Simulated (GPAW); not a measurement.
Two runs on CdTe (F-43m).

The database entry behind the starting cell differs from later determinations by our own check (an axis about 1.1 % short against later determinations), so it need not match the best structure at ambient conditions.

```
Cd Te
1.0
     0.00000    3.20500    3.20500
     3.20500    0.00000    3.20500
     3.20500    3.20500    0.00000
Cd Te
1 1
Direct
  0.00000 0.00000 0.00000
  0.25000 0.25000 0.25000
```

The cell and positions come from the Crystallography Open Database and are kept as given unless a step says otherwise. Spin-orbit coupling is left out unless a run names it.

The first (GPAW, G0W0 on LDA, PAW, 4×4×4 mesh, 361 bands, screening to 180 eV, Godby-Needs plasmon pole) moved the gap on the mesh from 0.61 eV to 1.54 eV.

What gap does the second give (GPAW, one-shot Hartree-Fock on LDA, PAW, 4×4×4 mesh, static)?

6.56 eV, that is +5.02 eV from the first. Without screening, exchange opens the gap far too much.

The 4×4×4 mesh is coarse for this cell, which bears on the long-range parts of exchange and screening.

Measured cost of this study's runs, whether or not they are used above (GPAW, CdTe, 2 atoms, cutoff 450 eV), all on 4 MPI ranks of Intel Xeon 6975P-C (Granite Rapids), shared host:

| run | level | k-mesh | bands | screening cutoff | frequencies | wall time |
| --- | --- | --- | --- | --- | --- | --- |
| SCF | LDA | 6×6×6 | – | – | – | 3.8 s |
| states at fixed density | LDA | 4×4×4 | 786 | – | – | 7.2 s |
| G0W0 | LDA | 4×4×4 | 361 | 180 eV | plasmon pole | 1.8 min |
| hybrid levels | Hartree-Fock on LDA | 4×4×4 | – | – | – | 3.2 s |

Each time is that of one step. Some steps read the files of earlier runs, which need not all be listed here.

[Paths, hosts, dates, memory and timing lines, banners, echoed tables and standing remarks are left out of the program output.]

[Logs are printed without paths, hosts, clocks, repeated set-up lines and the standing remarks that a program may print on its own settings, such as how far it seeks lower states.]

[Runs of the session that timed out or met a known fault of the program may be left out.]

[Hosts, paths, dates, database ids (printed as entryN), source tags and the programs' standing remarks are cut or masked in the printed files.]
